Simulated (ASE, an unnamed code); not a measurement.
**What do other settings change for generalised stacking fault on (110) of BePd (80 atoms)?**

The cell holds 80 atoms: 40 Be and 40 Pd. Its edges and angles: a = 5.626 Å, b = 7.956 Å, c = 20.029 Å, α = 90.0°, β = 83.3°, γ = 90.0°. It derives from BePd (CsCl-type). CsCl-type BePd (a = 2.813 Å), cell with z along [110], 2 x 2 x 5 periods; the third cell vector is tilted by 0.833 of [001] and lengthened by 0 Å, so the cell holds one fault; displaced by a Gaussian of 0.01 Å.

Geometry: as in the input.

Reference run: Kohn-Sham DFT, PBE, PAW (set soft_2), plane waves (unnamed code), cutoff 420 eV, k-mesh 2×1×1, methfessel-paxton smearing of 0.15 eV.

```
r.m.s. force component : 0.1841 eV/Å
SCF cycles             : 9
time                   : 7 s on 16 threads of Arm Neoverse V1, shared host
```

**Question.** The same geometry is run again with each of these changes. How far do the results move, and how long does each run take?
- band solver Davidson
- double precision throughout
- exchange-correlation on the plain grid
- looser SCF threshold
- tighter SCF threshold
- more empty bands
- Anderson mixing
- direct minimisation
- support functions low
- support functions medium
- support functions high
- support functions, mixed precision
- support functions, no search for missed states
- memory capped at 2.0 GiB

Each row is set against the plane-wave reference (Kohn-Sham DFT, PBE, PAW (set soft_2), plane waves; r.m.s. force component 0.184 eV/Å). Energies are set beside the reference only for runs with its functional, potentials and electron count. Times are for 16 threads of Arm Neoverse V1, shared host.

```
                                           run  Δ force, r.m.s. (meV/Å)  share of r.m.s. force (%)  Δ energy (meV/atom)  cycles     time  host memory (GiB)
                                     reference                        -                          -                    -       9      7 s                3.9
                          band solver Davidson                    0.006                     0.0031                    0      10     16 s                4.3
                   double precision throughout                        0                     2.0e-4                    0       9     12 s                3.4
        exchange-correlation on the plain grid                    0.334                      0.181              -0.0313       9      7 s                3.9
                          looser SCF threshold                    0.129                       0.07               1.0e-4       6    6.2 s                3.9
                         tighter SCF threshold                     0.01                     0.0056                    0      12    8.7 s                3.9
                              more empty bands                    0.005                      0.003                    0       9    8.6 s                4.4
                               Anderson mixing                    0.004                      0.002                    0      11    8.3 s                3.9
                           direct minimisation                    0.014                     0.0076                    0      13  2.8 min                5.6
                         support functions low                    0.574                      0.312                -1.62      13     51 s                3.7
                      support functions medium                    0.574                      0.312                -1.62      13     51 s                3.7
                      support functions high ¶                    0.149                     0.0808                -1.69      23  3.8 min                6.0
            support functions, mixed precision                    0.574                      0.312                -1.62      13     53 s                3.3
support functions, no search for missed states                    0.574                      0.312                -1.62      13     53 s                3.7
                      memory capped at 2.0 GiB                    0.008                     0.0044                    0      10     17 s                1.4
```

¶ The program warns that the support functions of this run were not fully converged.

Double precision throughout had no effect here: forces stay within 0.002 meV/Å and the energy within 0.002 meV/atom. Among numerical settings that move the forces the force difference runs from 0.004 meV/Å (Anderson mixing) to 0.57 meV/Å (support functions low). At 80 atoms the fastest of the runs at a preset level, support functions low, takes 7.3 times the time of plane waves, in 13 SCF cycles against 9. Differences between support functions and plane waves include what basis error the plane-wave run still has. The cell is under 6 Å thick along one periodic direction, so every atom has periodic images of itself close by, which move with it.

[Logs are printed without paths, hosts, clocks, repeated set-up lines and the standing remarks that a program may print on its own settings, such as how far it seeks lower states.]

[Hosts, paths, dates, database ids (printed as entryN), source tags and the programs' standing remarks are cut or masked in the printed files.]
